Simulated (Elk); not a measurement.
# Collinear magnetic orders of SrMn2P2 with Elk, part 3 of 3

A self-consistent run ends on one state, which hangs on the start. Several orders of SrMn2P2 are started in Elk and their energies compared.

Elk 11.2.3 (patched build); PBE; all-electron APW+lo, Dirac cores, scalar-relativistic bands.

So far, largest spin moment in the muffin-tin sphere (μB): step 2 (start 1: ferro ++) 2.01; step 3 (order 2, typed as antiferro +-) 2.58.

**6. The lowest state with spin–orbit coupling**

Level of this step: PBE; all-electron APW+lo, Dirac cores, scalar-relativistic bands with second-variational spin-orbit coupling (Elk).

Orbital moments arise only with spin–orbit coupling, and measured moments hold them.

The run goes on from the saved lowest state, with the moments along the z axis of the cell.

Input file elk.in:

```
tasks
  1
  15

xctype
  20

rgkmax
  7.0

nempty
  8

swidth
  0.005512

reducebf
  0.5

epsengy
  1e-05

maxscl
  100

lmaxi
  3

spinpol
  .true.

spinorb
  .true.

cmagz
  .true.

sppath
  './'

avec
  7.27870795991 0.00000000000 0.00000000000
  -3.63935397995 6.30354600004 0.00000000000
  0.00000000000 0.00000000000 13.46571026337

atoms
  3
  'Sr.in'
  1
  0.0000000000 0.0000000000 0.0000000000   0.000000 0.000000 0.000000
  'Mn.in'
  2
  0.6666666700 0.3333333300 0.3877740000   0.000000 0.000000 -0.000175
  0.3333333300 0.6666666700 0.6122260000   0.000000 0.000000 0.000175
  'P.in'
  2
  0.6666666700 0.3333333300 0.7059410000   0.000000 0.000000 0.000000
  0.3333333300 0.6666666700 0.2940590000   0.000000 0.000000 0.000000

ngridk
  14 14 6
```

Command:

```console
$ OMP_NUM_THREADS=4 elk
```

Numbers of over 12 decimals in the logs are rounded to 6 here.

The log of the run:

```text
Warning(gndstate): core states of species 3 leak from the muffin-tin :   0.8803728162E-03
Warning(chksvso): spin-orbit splittings by the second variation are low [figures from our tests cut]: local-orbitals by j (lorbdm 7 and 8, zora) mend levels alone
Warning(init1): few empty states an atom for a second variation :    8.000000000
 they are its basis, with spin, DFT+U, afieldc (12 by default), in Hartree-Fock and RDMFT; 30 and more for pressures

--- INFO.OUT ---
┌─────────────────────────┐
│ Elk code version 11.2.3 │
└─────────────────────────┘

All units are atomic (Hartree, Bohr, etc.)

┌──────────────────────────────────────────┐
│ Ground-state run resuming from STATE.OUT │
└──────────────────────────────────────────┘

Lattice vectors :
   7.278707960       0.000000000       0.000000000
  -3.639353980       6.303546000       0.000000000
   0.000000000       0.000000000       13.46571026

Species : 1 (Sr)
 parameters loaded from : Sr.in
 name : strontium
 nuclear charge    :   -38.00000000
 electronic charge :    38.00000000
 atomic mass :    159721.4892
 muffin-tin radius :    2.600000000
 number of radial points in muffin-tin :   1193
 inner part over the whole radius :   0.9909106339E-02
 number on inner part of muffin-tin    :    847
 approximate nuclear radius :   0.8067967193E-04
 number of mesh points to nuclear radius :    415
 atomic positions (lattice), magnetic fields (Cartesian) :
  1 :   0.00000000  0.00000000  0.00000000    0.00000000  0.00000000  0.00000000

Species : 2 (Mn)
 parameters loaded from : Mn.in
 name : manganese
 nuclear charge    :   -25.00000000
 electronic charge :    25.00000000
 atomic mass :    100145.9370
 muffin-tin radius :    2.209223289
 number of radial points in muffin-tin :    993
 inner part over the whole radius :   0.9885921301E-02
 number on inner part of muffin-tin    :    698
 approximate nuclear radius :   0.7074591925E-04
 number of mesh points to nuclear radius :    332
 atomic positions (lattice), magnetic fields (Cartesian) :
  1 :   0.66666667  0.33333333  0.38777400    0.00000000  0.00000000  0.00000000
  2 :   0.33333333  0.66666667  0.61222600    0.00000000  0.00000000  0.00000000

Species : 3 (P)
 parameters loaded from : P.in
 name : phosphorus
 nuclear charge    :   -15.00000000
 electronic charge :    15.00000000
 atomic mass :    56461.71230
 muffin-tin radius :    2.025121348
 number of radial points in muffin-tin :    793
 inner part over the whole radius :   0.9854957698E-02
 number on inner part of muffin-tin    :    552
 approximate nuclear radius :   0.6081821256E-04
 number of mesh points to nuclear radius :    250
 atomic positions (lattice), magnetic fields (Cartesian) :
  1 :   0.66666667  0.33333333  0.70594100    0.00000000  0.00000000  0.00000000
  2 :   0.33333333  0.66666667  0.29405900    0.00000000  0.00000000  0.00000000

Total number of atoms per unit cell :    5
Total muffin-tin volume :    233.5312778
 ratio of muffin-tin to unit cell volume :   0.3779867435

Spin treatment :
 spin-polarised
 spin-orbit coupling
 global magnetic field (Cartesian) :    0.000000000       0.000000000       0.000000000
 collinear magnetisation in z-direction

Number of Bravais lattice symmetries :   24
Number of crystal symmetries         :    6
Crystal has no inversion symmetry
Complex Hermitian eigensolver will be used

k-point grid :     14    14     6
k-point offset :    0.000000000       0.000000000       0.000000000
k-point set is reduced with full crystal symmetry group
Total number of k-points :      212

Muffin-tin radius times maximum |G+k| :    7.000000000
 using average radius
Maximum |G+k| for APW functions       :    3.162072684
Maximum (1/2)|G+k|²                   :    4.999351829
Maximum |G| for potential and density :    12.00000000
Constant for pseudocharge density :    8
 order of it for each species :   15  15  15
 order of it for pair densities of each species (exact exchange by exxq0 0: 15) :   13  10   7
Radial integration step length :    1

G-vector grid sizes :     28    28    54
Number of G-vectors :    17979

Maximum angular momentum used for
 APW functions            :    8
 outer part of muffin-tin :    6
 inner part of muffin-tin :    3

Number of empty states         :     40
Total number of valence states :    132
Total number of core states    :     68

Third-order local-orbitals added for an l without core states : T
Total number of local-orbitals :     64

Exchange-correlation functional :     20     0     0
 Perdew-Burke-Ernzerhof, Phys. Rev. Lett. 77, 3865 (1996)
 gradient requirement :    1
 generalised gradient approximation (GGA)

Smearing type :    3
 Fermi-Dirac
Smearing width :   0.5512000000E-02
Effective electronic temperature (K) :    1740.551937

Mixing type :    3
 Broyden mixing, J. Phys. A: Math. Gen. 17, L317 (1984)

Potential read in from STATE.OUT

┌──────────────────────────────┐
│ Self-consistent loop started │
└──────────────────────────────┘

[... earlier loops left out ...]

┌──────────────────┐
│ Loop number : 15 │
└──────────────────┘

Energies :
 Fermi                       :     0.278291
 sum of occupied eigenvalues :     -3593.6253538550
 electron kinetic            :      6308.4382513111
 core electron kinetic       :      6005.4381115268
 Coulomb                     :     -12233.445605146
 Coulomb potential           :     -9569.0242830995
 nuclear-nuclear             :     -836.49162167541
 electron-nuclear            :     -13244.489182693
 Hartree                     :      1847.5351992222
 Madelung                    :     -7448.9334635965
 xc potential                :     -332.77884630934
 xc effective B-field        :    -0.260476
 external B-field            :      0.000000
 exchange                    :     -251.07882487278
 correlation                 :     -5.376691
 electron entropic           :    -0.91954797459985E-02
 total energy                :     -6181.4720652287
 (external B-field energy excluded from total)

Density of states at Fermi energy :    92.65044374
 (states/Hartree/unit cell)

Estimated indirect band gap :   0.1548412581E-04
 from k-point 44 to k-point 100
Estimated direct band gap   :   0.7309675475E-02
 at k-point 109

Charges :
 core                        :    68.00000000
 valence                     :    50.00000000
 interstitial                :    9.016625007
 muffin-tins (core leakage)
  species : 1 (Sr)
   atom 1                    :    36.04608654     (  0.2854877064E-04)
  species : 2 (Mn)
   atom 1                    :    23.51951997     ( -0.2199033560E-06)
   atom 2                    :    23.51951997     ( -0.2199033560E-06)
  species : 3 (P)
   atom 1                    :    12.94912426     (  0.8803728162E-03)
   atom 2                    :    12.94912426     (  0.8803728162E-03)
 total in muffin-tins        :    108.9833750
 total calculated charge     :    117.9979271
 total charge                :    118.0000000
 error                       :   0.2072886464E-02

Moments :
 interstitial                :  -0.2415744905E-15
 muffin-tins
  species : 1 (Sr)
   atom 1                    :   0.1640010959E-21
  species : 2 (Mn)
   atom 1                    :    2.573960148
   atom 2                    :   -2.573960148
  species : 3 (P)
   atom 1                    :   0.2870764081E-01
   atom 2                    :  -0.2870764081E-01
 total in muffin-tins        :  -0.4440892099E-15
 total moment                :  -0.6856637003E-15

┌──────────────────────────────┐
│ Self-consistent loop stopped │
└──────────────────────────────┘

Warning : core states of species 3 leak from the muffin-tin :   0.8803728162E-03

Wrote STATE.OUT
```

The job ended after 21 min (4 threads of Arm Neoverse V1, shared host; peak memory 0.66 GiB; 84 min of CPU time).

Spin moment in the muffin-tin sphere by atom:

| atom | spin moment in the muffin-tin sphere (μB) |
| --- | --- |
| Sr1 | 0.00 |
| Mn2 | 2.57 |
| Mn3 | -2.57 |
| P4 | 0.03 |
| P5 | -0.03 |

Read from the output:

```
density of states at the Fermi level : 3.405 states/eV/cell
moment between the spheres           : 0 μB
magnetization                        : 0 μB
final state                          : antiferromagnetic
```

Orbital moment <L> in the sphere by atom:

| atom | x (μB) | y (μB) | z (μB) | size |
| --- | --- | --- | --- | --- |
| Sr1 | 0.0000 | 0.0000 | 0.0000 | 0.0000 |
| Mn2 | 0.0000 | 0.0000 | 0.0172 | 0.0172 |
| Mn3 | 0.0000 | 0.0000 | -0.0172 | 0.0172 |
| P4 | 0.0000 | 0.0000 | -0.0004 | 0.0004 |
| P5 | 0.0000 | 0.0000 | 0.0004 | 0.0004 |

**7. Outcome**

```json
{
  "lowest state found": "antiferromagnetic (typed antiferro +-)",
  "largest site moment": "2.58 μB",
  "next state": "ferromagnetic, 55.4 meV a seeded atom higher",
  "energy gained by spin polarisation": "225 meV a seeded atom",
  "with spin–orbit coupling: largest spin moment and its orbital moment": "2.57 and 0.0172 μB"
}
```

The lowest state found is antiferromagnetic, reached from the start antiferro +-, with moments up to 2.58 μB. The next state costs 55 meV a seeded atom. The orbital moment is almost quenched. Only 3 starts are shown; other collinear patterns, canted and longer-period orders are not.

[Logs and program files are shortened in this print: banners, set-up blocks, solver, clock and traceback lines can be left out without a mark of their own.]

[Logs are printed without paths, hosts, clocks, repeated set-up lines and the standing remarks that a program may print on its own settings, such as how far it seeks lower states.]

[Hosts, paths, dates, database ids (printed as entryN), source tags and the programs' standing remarks are cut or masked in the printed files.]

[Where a cell is said to come from a database of computed structures, the database is the Materials Project.]
